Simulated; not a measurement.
## Si3Cl8 (F-43c): relaxation for a chemical potential

Aim: the relaxed structure and energy per atom of Si3Cl8 (F-43c), a reference for formation energies.

Main program and level: unnamed code; plane-wave PAW DFT, PBEsol; relaxation of a reference phase for chemical potentials; PAW set soft_1.

**1. The starting structure**

The cell holds 44 atoms: 12 Si and 32 Cl. Cell: a = 12.932 Å, b = 12.932 Å, c = 12.932 Å, α = 60.0°, β = 60.0°, γ = 60.0°.

**2. Reference phase**

Lattice and positions are set free, within the symmetry that the program keeps.

pbesol/input.yaml

```yaml
crystal:
  lattice:
    - [0.0, 9.144231, 9.144231]
    - [9.144231, 0.0, 9.144231]
    - [9.144231, 9.144231, 0.0]
  atoms:
    - { symbol: Si, position: [0.0, 0.0, 0.0] }
    - { symbol: Si, position: [0.5, 0.5, 0.5] }
    - { symbol: Si, position: [0.47395, 0.17535, 0.17535] }
    - { symbol: Si, position: [0.67535, 0.67535, 0.67535] }
    - { symbol: Si, position: [0.67535, 0.67535, 0.97395] }
    - { symbol: Si, position: [0.67535, 0.97395, 0.67535] }
    - { symbol: Si, position: [0.17535, 0.17535, 0.47395] }
    - { symbol: Si, position: [0.17535, 0.47395, 0.17535] }
    - { symbol: Si, position: [0.17535, 0.17535, 0.17535] }
    - { symbol: Si, position: [0.97395, 0.67535, 0.67535] }
    - { symbol: Si, position: [0.25, 0.25, 0.25] }
    - { symbol: Si, position: [0.75, 0.75, 0.75] }
    - { symbol: Cl, position: [0.192615, 0.935795, 0.935795] }
    - { symbol: Cl, position: [0.435795, 0.435795, 0.435795] }
    - { symbol: Cl, position: [0.435795, 0.435795, 0.692615] }
    - { symbol: Cl, position: [0.435795, 0.692615, 0.435795] }
    - { symbol: Cl, position: [0.935795, 0.935795, 0.192615] }
    - { symbol: Cl, position: [0.935795, 0.192615, 0.935795] }
    - { symbol: Cl, position: [0.935795, 0.935795, 0.935795] }
    - { symbol: Cl, position: [0.692615, 0.435795, 0.435795] }
    - { symbol: Cl, position: [0.541146, 0.183158, 0.991516] }
    - { symbol: Cl, position: [0.491516, 0.78418, 0.683158] }
    - { symbol: Cl, position: [0.78418, 0.491516, 0.041146] }
    - { symbol: Cl, position: [0.78418, 0.041146, 0.683158] }
    - { symbol: Cl, position: [0.683158, 0.491516, 0.78418] }
    - { symbol: Cl, position: [0.491516, 0.041146, 0.78418] }
    - { symbol: Cl, position: [0.683158, 0.78418, 0.041146] }
    - { symbol: Cl, position: [0.541146, 0.991516, 0.28418] }
    - { symbol: Cl, position: [0.541146, 0.28418, 0.183158] }
    - { symbol: Cl, position: [0.183158, 0.991516, 0.541146] }
    - { symbol: Cl, position: [0.991516, 0.541146, 0.183158] }
    - { symbol: Cl, position: [0.28418, 0.183158, 0.541146] }
    - { symbol: Cl, position: [0.991516, 0.183158, 0.28418] }
    - { symbol: Cl, position: [0.183158, 0.28418, 0.991516] }
    - { symbol: Cl, position: [0.28418, 0.541146, 0.991516] }
    - { symbol: Cl, position: [0.183158, 0.541146, 0.28418] }
    - { symbol: Cl, position: [0.991516, 0.28418, 0.541146] }
    - { symbol: Cl, position: [0.28418, 0.991516, 0.183158] }
    - { symbol: Cl, position: [0.491516, 0.683158, 0.041146] }
    - { symbol: Cl, position: [0.683158, 0.041146, 0.491516] }
    - { symbol: Cl, position: [0.78418, 0.683158, 0.491516] }
    - { symbol: Cl, position: [0.041146, 0.491516, 0.683158] }
    - { symbol: Cl, position: [0.041146, 0.683158, 0.78418] }
    - { symbol: Cl, position: [0.041146, 0.78418, 0.491516] }
basis:
  ecutwfc: 420
  xc_grid: 2
hamiltonian:
  xc: pbesol
  pseudopotentials: { kind: paw, paw: { folder: soft_1 }, xc_functional: pbe }
kpoints:
  mp_grid: { grid: [3, 3, 3] }
scf:
  occupations: { method: fermi_dirac, width: 0.01 }
  max_iter: 150
output:
  forces: true
  stress: true
relax:
  f_tol: 0.01
  max_steps: 60
  cell: {}
checkpoint:
  write: "../pbesol.run"
  compress: false
  write_wavefunctions: false
  write_every: 100000
```

On the command line:

```bash
$ dft run input.yaml --threads 4 --pin off --max-ram 6594MiB --backend cpu --events-out ev --progress --plain --runs-dir out
```

Numbers of over 12 decimals in the logs are rounded to 6 here.

The program printed:

```text
[... repeated set-up lines and file paths are left out, and long positions are rounded to six places ...]
Engine: dft, x86_64-unknown-linux-gnu
Pseudopotentials: kind: paw
Pseudopotential: Si, paw, valence charge 4, recommended cutoff 420 eV (normal), soft_1/Si.paw
Pseudopotential: Cl, paw, valence charge 7, recommended cutoff 420 eV (normal), soft_1/Cl.paw
Functional definition: PBEsol
  exchange = pbesol_x
  correlation = pbesol_c
Crystal: 44 atoms, lattice volume = 1529.226 Å³
Basis set: ecut = 420 eV, 29939 PW (Γ), exchange–correlation on 180×180×180 points (8 copies of the dense FFT grid, shifted against one another)
Bands: 180, of which v1, the nominal top of the filled ones, is band 136 counted from 1 (135 counted from 0)
Symmetry: 24 space group operations
Space group: F-43c (ITA 219), of the structure as read, at distance tolerance 1.2e-4 Å
k-points: 4 of 27 (time reversal used)
Non-local potential: Si, projectors of the file, l = 0: 2, l = 1: 2, l = 2: 1
Non-local potential: Cl, projectors of the file, l = 0: 2, l = 1: 2, l = 2: 1
PAW form: soft (Blöchl's): semilocal exchange-correlation on the pseudo side does not see the compensation charge
PAW frozen core: Si, regenerated for the run's functional, and the local potential with it (the file was generated under x = pbe(κ = 0.804, μ = 0.219515), c = pbe(β = 0.066725))
PAW frozen core: Cl, regenerated for the run's functional, and the local potential with it (the file was generated under x = pbe(κ = 0.804, μ = 0.219515), c = pbe(β = 0.066725))
PAW one-centre angular grid: Si, 110 points (default); XC on 64 Gauss nodes
PAW one-centre angular grid: Cl, 110 points (default); XC on 64 Gauss nodes
Initial density: superposition of atomic densities (chi_scale 0.1, normalization cell), built separately for each of the 4 bonded fragments (scf.initial_density.interfragment_charge_transfer: auto; true builds it for the cell as a whole; [...]
Initial wavefunctions: pseudopotential atomic-orbital guess
Functional: x = pbesol(κ = 0.804, μ = 0.123457), c = pbesol(β = 0.046)
SCF iter   1: F=—  HF=-41465.235954 eV  |F-HF|=—  |Δ(HF+E_count)|=         —  Δρ=3.55e-2  dr2=5.13e1  ethr=3.10e-3  ⟨swp⟩=11.2  Hψ=4543  notcnv=0  defer=6
preconditioner: auto → Resta (q_TF=auto, 2.046 Å⁻¹)  ε∞=3.0  [insulator: Δε(μ)=3.368 eV  Ē_g=11.073 eV  σ=0.010 eV  W_gap=1.00  n_scr=228 (ndim 8)  ℏωp=15.7 eV  f_vac=0.169  D(μ)=0.00/eV (n_scr^D=0)  ε∞_Penn≈3.0]
SCF iter   2: F=—  HF=-41453.117777 eV  |F-HF|=—  |Δ(HF+E_count)|=    1.21e1  Δρ=1.49e-2  dr2=3.51e0  ethr=3.10e-3  ⟨swp⟩=5.8  Hψ=1825  notcnv=0  defer=152
SCF iter   3: F=—  HF=-41452.215053 eV  |F-HF|=—  |Δ(HF+E_count)|=   9.03e-1  Δρ=6.02e-3  dr2=4.80e-1  ethr=1.29e-3  ⟨swp⟩=4.0  Hψ=1290  notcnv=0  defer=152
SCF iter   4: F=—  HF=-41452.154516 eV  |F-HF|=—  |Δ(HF+E_count)|=   6.05e-2  Δρ=1.06e-3  dr2=1.80e-2  ethr=1.77e-4  ⟨swp⟩=3.0  Hψ=988  notcnv=0  defer=152
SCF iter   5: F=—  HF=-41452.169297 eV  |F-HF|=—  |Δ(HF+E_count)|=   1.48e-2  Δρ=3.00e-4  dr2=1.56e-3  ethr=6.61e-6  ⟨swp⟩=2.8  Hψ=1366  notcnv=0  defer=152
SCF iter   6: F=—  HF=-41452.172052 eV  |F-HF|=—  |Δ(HF+E_count)|=   2.75e-3  Δρ=7.91e-5  dr2=2.17e-4  ethr=5.74e-7  ⟨swp⟩=2.0  Hψ=1000  notcnv=0  defer=152
SCF iter   7: F=—  HF=-41452.172160 eV  |F-HF|=—  |Δ(HF+E_count)|=   1.07e-4  Δρ=2.51e-5  dr2=1.92e-5  ethr=7.96e-8  ⟨swp⟩=2.5  Hψ=987  notcnv=0  defer=152
SCF iter   8: F=—  HF=-41452.172885 eV  |F-HF|=—  |Δ(HF+E_count)|=   7.25e-4  Δρ=6.87e-6  dr2=1.21e-6  ethr=7.06e-9  ⟨swp⟩=2.5  Hψ=1052  notcnv=0  defer=152
SCF iter   9: F=—  HF=-41452.172886 eV  |F-HF|=—  |Δ(HF+E_count)|=   1.75e-6  Δρ=2.49e-6  dr2=2.12e-7  ethr=3.68e-11  ⟨swp⟩=5.5  Hψ=2792  notcnv=0
SCF iter  10: F=-41452.172886 eV  HF=-41452.172886 eV  |F-HF|=6.24e-9  |Δ(HF+E_count)|=   4.70e-8  Δρ=9.68e-7  dr2=4.12e-8  ethr=3.68e-11  ⟨swp⟩=5.0  Hψ=2689  notcnv=0
SCF 1 converged in 10 iterations: F = -41452.172886 eV  dr2 = 4.12e-8
  greatest PAW one-centre occupation: 0.905 electrons in one spin orbital (limit 2), on the Cl atom at site 43 (counted from 0), in its partial waves of l = 0
relax step   1: F+E_penalty+E_count = -41452.17288639 eV  Δ(F+E_penalty+E_count) = +0.000e0 eV  max|allowed force component| = 1.293e-1 eV/Å  Δτ_max = 0.0000 Å  P = -0.539 GPa  Ω = 1529.226 Å³  (10 SCF iters, dr2 threshold 1.00e-7 eV, accepted)
[... the SCF cycles and remarks between the steps are left out from here to the last step ...]
relax step   2: F+E_penalty+E_count = -41452.21685384 eV  Δ(F+E_penalty+E_count) = -4.397e-2 eV  max|allowed force component| = 4.416e-2 eV/Å  Δτ_max = 0.0278 Å  P = -0.012 GPa  Ω = 1514.822 Å³  energy of the carried Pulay correction = +3.545e-4 eV  (6 SCF iters, dr2 threshold 1.04e-6 eV, accepted)
relax step   3: F+E_penalty+E_count = -41452.22067015 eV  Δ(F+E_penalty+E_count) = -3.816e-3 eV  max|allowed force component| = 6.429e-3 eV/Å  Δτ_max = 0.0111 Å  P = -0.004 GPa  Ω = 1505.764 Å³  energy of the carried Pulay correction = +5.792e-4 eV  (6 SCF iters, dr2 threshold 1.22e-7 eV, accepted)
relax step   4: F+E_penalty+E_count = -41452.22313535 eV  Δ(F+E_penalty+E_count) = -2.465e-3 eV  max|allowed force component| = 1.469e-2 eV/Å  Δτ_max = 0.0116 Å  P = -0.011 GPa  Ω = 1491.952 Å³  energy of the carried Pulay correction = +9.244e-4 eV  (9 SCF iters, accepted)
relax step   5: F+E_penalty+E_count = -41452.22679132 eV  Δ(F+E_penalty+E_count) = -3.656e-3 eV  max|allowed force component| = 1.467e-2 eV/Å  Δτ_max = 0.0309 Å  P = +0.006 GPa  Ω = 1454.257 Å³  energy of the carried Pulay correction = +1.883e-3 eV  (8 SCF iters, dr2 threshold 1.35e-8 eV, accepted)
relax step   6: F+E_penalty+E_count = -41452.22689938 eV  Δ(F+E_penalty+E_count) = -1.081e-4 eV  max|allowed force component| = 4.433e-3 eV/Å  Δτ_max = 0.0020 Å  P = -0.003 GPa  Ω = 1456.528 Å³  energy of the carried Pulay correction = +1.824e-3 eV  (6 SCF iters, dr2 threshold 1.35e-8 eV, accepted)
Initial wavefunctions: pseudopotential atomic-orbital guess (no wavefunctions were taken with the density)
iter 1 solved again at ethr=2.49e-6 eV; its pass at ethr=3.10e-3 eV (dr2=6.76e-3 eV) is discarded
SCF iter   1: F=—  HF=-41452.224315 eV  |F-HF|=—  |Δ(HF+E_count)|=         —  Δρ=2.30e-5  dr2=2.43e-6  ethr=2.49e-6  ⟨swp⟩=10.2  Hψ=6740  notcnv=0
eigensolver tolerance schedule: the retry pair's looser diagonalisation over-reported the residual by 2779.35 of it (diagonalisation noise at an unbounded share of the residual, at the tolerance the schedule requests for it); [...]
SCF iter   2: F=—  HF=-41452.225104 eV  |F-HF|=—  |Δ(HF+E_count)|=   7.88e-4  Δρ=1.16e-5  dr2=1.10e-6  ethr=8.95e-10  ⟨swp⟩=3.2  Hψ=1879  notcnv=0
SCF iter   3: F=—  HF=-41452.225104 eV  |F-HF|=—  |Δ(HF+E_count)|=   1.27e-7  Δρ=7.82e-6  dr2=2.79e-7  ethr=4.04e-10  ⟨swp⟩=1.2  Hψ=812  notcnv=0
SCF iter   4: F=—  HF=-41452.225104 eV  |F-HF|=—  |Δ(HF+E_count)|=   3.49e-7  Δρ=1.28e-6  dr2=2.36e-8  ethr=1.03e-10  ⟨swp⟩=3.0  Hψ=1287  notcnv=0
SCF iter   5: F=—  HF=-41452.225104 eV  |F-HF|=—  |Δ(HF+E_count)|=  6.55e-11  Δρ=6.12e-7  dr2=8.33e-9  ethr=8.68e-12  ⟨swp⟩=2.2  Hψ=1115  notcnv=0
SCF iter   6: F=—  HF=-41452.225104 eV  |F-HF|=—  |Δ(HF+E_count)|=   1.90e-9  Δρ=3.09e-7  dr2=1.82e-9  ethr=3.06e-12  ⟨swp⟩=2.0  Hψ=1020  notcnv=0
SCF iter   7: F=-41452.225104 eV  HF=-41452.225104 eV  |F-HF|=7.28e-11  |Δ(HF+E_count)|=  3.93e-10  Δρ=8.26e-8  dr2=1.06e-10  ethr=1.00e-12  ⟨swp⟩=5.0  Hψ=2538  notcnv=0
SCF 7 converged in 7 iterations: F = -41452.225104 eV  dr2 = 1.06e-10
relax step   7: F+E_penalty+E_count = -41452.22510404 eV  Δ(F+E_penalty+E_count) = +1.795e-3 eV  max|allowed force component| = 4.390e-3 eV/Å  Δτ_max = 0.0000 Å  P = -0.003 GPa  Ω = 1456.528 Å³  stress off target by 3.33e-3 GPa  SCF on the basis re-selected at this cell (its energy is not comparable with the rows above)  (7 SCF iters)
basis re-selected at this cell: Δ(F+E_penalty+E_count) = +1.795e-3 eV, ΔP = +0.000 GPa vs the last step (what re-selecting the basis moved, of the pressure what is left beyond the Pulay correction that the steps carried, after the strain that the cell walked [...]
SCF converged after 7 iterations
Free energy (F): -41452.225104 eV
Harris-Foulkes:  -41452.225104 eV  (|F-HF|=7.28e-11)
Internal energy: -41452.225104 eV  (E = F + TS)
E sigma→0 (E₀):  -41452.225104 eV
Fermi energy:    1.461820 eV
--- Per-component energies (eV) ---
  E_band       = -1609.337591
  E_kinetic    = 5379.672295
  E_local      = -12024.862054  (includes V_loc(G=0)·N_el)
  E_nonlocal   = 1276.488347
  E_hartree    = 4075.244120
  E_xc         = -4063.392450
  E_vxc        = -4269.193598  (∫ρ·V_xc dr)
  E_paw        = -26504.542459  (= ΣΔE_a)
  E_vpaw       = -121.935286  (= ΣTr[D̂ρ^β])
  E_aug_tail   = 0.004000  (compensation charges beyond the density's cutoff)
  E_ewald      = -9593.725461
  E_core_change = 2.888559  (= ΣΔE_core)
  E_smearing   = -0.000000  (= −TS)
  E_closure    = -0.000000  (closes the sum)
  Σ components = -41452.225104   (vs F -41452.225104, Δ=0.00e0)
--- Forces (eV/Å), atoms counted from 1 ---
  atom   1  Si    -0.00000000     0.00000000     0.00000000
  atom   2  Si    -0.00000000     0.00000000     0.00000000
  atom   3  Si    -0.00439044     0.00439044     0.00439044
  atom   4  Si    -0.00439044    -0.00439044    -0.00439044
  atom   5  Si     0.00439044     0.00439044    -0.00439044
  atom   6  Si     0.00439044    -0.00439044     0.00439044
  atom   7  Si     0.00439044     0.00439044    -0.00439044
  atom   8  Si     0.00439044    -0.00439044     0.00439044
  atom   9  Si    -0.00439044    -0.00439044    -0.00439044
  atom  10  Si    -0.00439044     0.00439044     0.00439044
  atom  11  Si    -0.00000000    -0.00000000     0.00000000
  atom  12  Si    -0.00000000    -0.00000000     0.00000000
  atom  13  Cl     0.00164724    -0.00164724    -0.00164724
  atom  14  Cl     0.00164724     0.00164724     0.00164724
  atom  15  Cl    -0.00164724    -0.00164724     0.00164724
  atom  16  Cl    -0.00164724     0.00164724    -0.00164724
  atom  17  Cl    -0.00164724    -0.00164724     0.00164724
  atom  18  Cl    -0.00164724     0.00164724    -0.00164724
  atom  19  Cl     0.00164724     0.00164724     0.00164724
  atom  20  Cl     0.00164724    -0.00164724    -0.00164724
  atom  21  Cl     0.00149195    -0.00014243    -0.00141383
  atom  22  Cl     0.00014243     0.00149195     0.00141383
  atom  23  Cl    -0.00014243    -0.00149195     0.00141383
  atom  24  Cl    -0.00141383     0.00014243    -0.00149195
  atom  25  Cl     0.00141383     0.00014243     0.00149195
  atom  26  Cl    -0.00149195     0.00141383    -0.00014243
  atom  27  Cl    -0.00149195    -0.00141383     0.00014243
  atom  28  Cl     0.00141383    -0.00149195    -0.00014243
  atom  29  Cl     0.00014243    -0.00141383    -0.00149195
  atom  30  Cl    -0.00014243    -0.00141383     0.00149195
  atom  31  Cl    -0.00141383     0.00149195    -0.00014243
  atom  32  Cl    -0.00141383    -0.00149195     0.00014243
  atom  33  Cl     0.00014243     0.00141383     0.00149195
  atom  34  Cl     0.00141383     0.00149195     0.00014243
  atom  35  Cl    -0.00014243     0.00141383    -0.00149195
  atom  36  Cl    -0.00149195     0.00014243    -0.00141383
  atom  37  Cl    -0.00149195    -0.00014243     0.00141383
  atom  38  Cl     0.00149195     0.00014243     0.00141383
  atom  39  Cl    -0.00141383    -0.00014243     0.00149195
  atom  40  Cl    -0.00014243     0.00149195    -0.00141383
  atom  41  Cl     0.00149195     0.00141383     0.00014243
  atom  42  Cl     0.00149195    -0.00141383    -0.00014243
  atom  43  Cl     0.00014243    -0.00149195    -0.00141383
  atom  44  Cl     0.00141383    -0.00014243    -0.00149195
  max |Σ_I F_I| component: 2.95e-18 eV/Å
--- Stress (GPa, compression-positive) ---
       -0.003329      -0.000000      -0.000000
       -0.000000      -0.003329      -0.000000
       -0.000000      -0.000000      -0.003329
  P = ⅓ Tr σ = -0.0033 GPa (-0.033 kbar)
--- Relaxed structure (6 steps of the walk, 6 accepted, 1 SCFs on fresh bases) ---
  F+E_penalty+E_count = -41452.22510404 eV   max|allowed force component| = 4.390e-3 eV/Å   (the final SCF, on the basis selected at the relaxed cell)
  cell:  # Å, volume = 1456.5284 Å³
    - [0, 8.996971, 8.996971]
    - [8.996971, 0, 8.996971]
    - [8.996971, 8.996971, 0]
  atoms:
    - { symbol: Si, position: [0, 0, 0] }
    - { symbol: Si, position: [0.500000, 0.500000, 0.500000] }
    - { symbol: Si, position: [0.475328, 0.174891, 0.174891] }
    - { symbol: Si, position: [0.674891, 0.674891, 0.674891] }
    - { symbol: Si, position: [0.674891, 0.674891, 0.975328] }
    - { symbol: Si, position: [0.674891, 0.975328, 0.674891] }
    - { symbol: Si, position: [0.174891, 0.174891, 0.475328] }
    - { symbol: Si, position: [0.174891, 0.475328, 0.174891] }
    - { symbol: Si, position: [0.174891, 0.174891, 0.174891] }
    - { symbol: Si, position: [0.975328, 0.674891, 0.674891] }
    - { symbol: Si, position: [0.250000, 0.250000, 0.250000] }
    - { symbol: Si, position: [0.75, 0.75, 0.75] }
    - { symbol: Cl, position: [0.195096, 0.934968, 0.934968] }
    - { symbol: Cl, position: [0.434968, 0.434968, 0.434968] }
    - { symbol: Cl, position: [0.434968, 0.434968, 0.695096] }
    - { symbol: Cl, position: [0.434968, 0.695096, 0.434968] }
    - { symbol: Cl, position: [0.934968, 0.934968, 0.195096] }
    - { symbol: Cl, position: [0.934968, 0.195096, 0.934968] }
    - { symbol: Cl, position: [0.934968, 0.934968, 0.934968] }
    - { symbol: Cl, position: [0.695096, 0.434968, 0.434968] }
    - { symbol: Cl, position: [0.542807, 0.183105, 0.988741] }
    - { symbol: Cl, position: [0.488741, 0.785346, 0.683105] }
    - { symbol: Cl, position: [0.785346, 0.488741, 0.042807] }
    - { symbol: Cl, position: [0.785346, 0.042807, 0.683105] }
    - { symbol: Cl, position: [0.683105, 0.488741, 0.785346] }
    - { symbol: Cl, position: [0.488741, 0.042807, 0.785346] }
    - { symbol: Cl, position: [0.683105, 0.785346, 0.042807] }
    - { symbol: Cl, position: [0.542807, 0.988741, 0.285346] }
    - { symbol: Cl, position: [0.542807, 0.285346, 0.183105] }
    - { symbol: Cl, position: [0.183105, 0.988741, 0.542807] }
    - { symbol: Cl, position: [0.988741, 0.542807, 0.183105] }
    - { symbol: Cl, position: [0.285346, 0.183105, 0.542807] }
    - { symbol: Cl, position: [0.988741, 0.183105, 0.285346] }
    - { symbol: Cl, position: [0.183105, 0.285346, 0.988741] }
    - { symbol: Cl, position: [0.285346, 0.542807, 0.988741] }
    - { symbol: Cl, position: [0.183105, 0.542807, 0.285346] }
    - { symbol: Cl, position: [0.988741, 0.285346, 0.542807] }
    - { symbol: Cl, position: [0.285346, 0.988741, 0.183105] }
    - { symbol: Cl, position: [0.488741, 0.683105, 0.042807] }
    - { symbol: Cl, position: [0.683105, 0.042807, 0.488741] }
    - { symbol: Cl, position: [0.785346, 0.683105, 0.488741] }
    - { symbol: Cl, position: [0.042807, 0.488741, 0.683105] }
    - { symbol: Cl, position: [0.042807, 0.683105, 0.785346] }
    - { symbol: Cl, position: [0.042807, 0.785346, 0.488741] }
```

It took 1.8 min on 4 threads of Intel Xeon 6975P-C (Granite Rapids), shared host; peak memory 4.4 GiB.

The steps of the relaxation:

```csv
step,energy less that of the first step (eV),largest force component (eV/Å),pressure (GPa),volume (Å³)
1,0.0000,0.1293,-0.54,1529.23
2,-0.0440,0.0442,-0.01,1514.82
3,-0.0478,0.0064,0.00,1505.76
4,-0.0502,0.0147,-0.01,1491.95
5,-0.0539,0.0147,0.01,1454.26
6,-0.0540,0.0044,0.00,1456.53
7*,-0.0522,0.0044,0.00,1456.53
```

Relaxation steps marked * repeat the geometry before them on a plane-wave basis chosen anew for their cell, so energy and pressure can jump there.

Forces are held to the 24 operations that the run works with; a distortion that breaks them can't arise in this run.

```csv
"conventional cell, symmetrised",before,after,change
a (Å),18.288,17.994,-1.6 %
b (Å),18.288,17.994,-1.6 %
c (Å),18.288,17.994,-1.6 %
volume (Å³/atom),34.76,33.10,-4.8 %
```

The atoms that moved most (Å, as changes of fractional coordinates times the final cell):

```csv
atom,dx,dy,dz,length
Cl40,-0.010,-0.025,0.014,0.031
Cl42,-0.025,0.014,-0.010,0.031
Cl39,0.014,-0.010,-0.025,0.031
Cl25,-0.014,0.010,-0.025,0.031
Cl23,-0.010,0.025,-0.014,0.031
Cl38,-0.025,0.010,-0.014,0.031
Cl26,0.025,-0.014,-0.010,0.031
Cl22,0.010,-0.025,-0.014,0.031
```

Numbers from this step:

```
energy per atom on the program's zero : -942.0960 eV
```

The relaxation ends with a largest force component of 0.0044 eV/Å and a pressure of 0.00 GPa.

**3. Summary of results**

| Property | Result |
| --- | --- |
| formation energy from Si (diamond) and Cl (Cl2 molecule) | -1.171 eV/atom |
| volume per atom, start and end | 34.76 and 33.10 Å³ |
| cell vectors at the end, lengths | 12.724, 12.724, 12.724 Å |

In words: The cell shrank by 4.8 % in volume. First to last step the energy falls by 0.052 eV, across changes of basis; the largest move, 0.031 Å, is that of Cl40 and 23 other atoms alike. The energy per atom is on the program's own zero and has a meaning only in differences between runs alike.

[Logs are printed without paths, hosts, clocks, repeated set-up lines and the standing remarks that a program may print on its own settings, such as how far it seeks lower states.]

[Elemental Th, Pa, Ac and Ra were run at their measured lattice, without relaxation.]

[Hosts, paths, dates, database ids (printed as entryN), source tags and the programs' standing remarks are cut or masked in the printed files.]
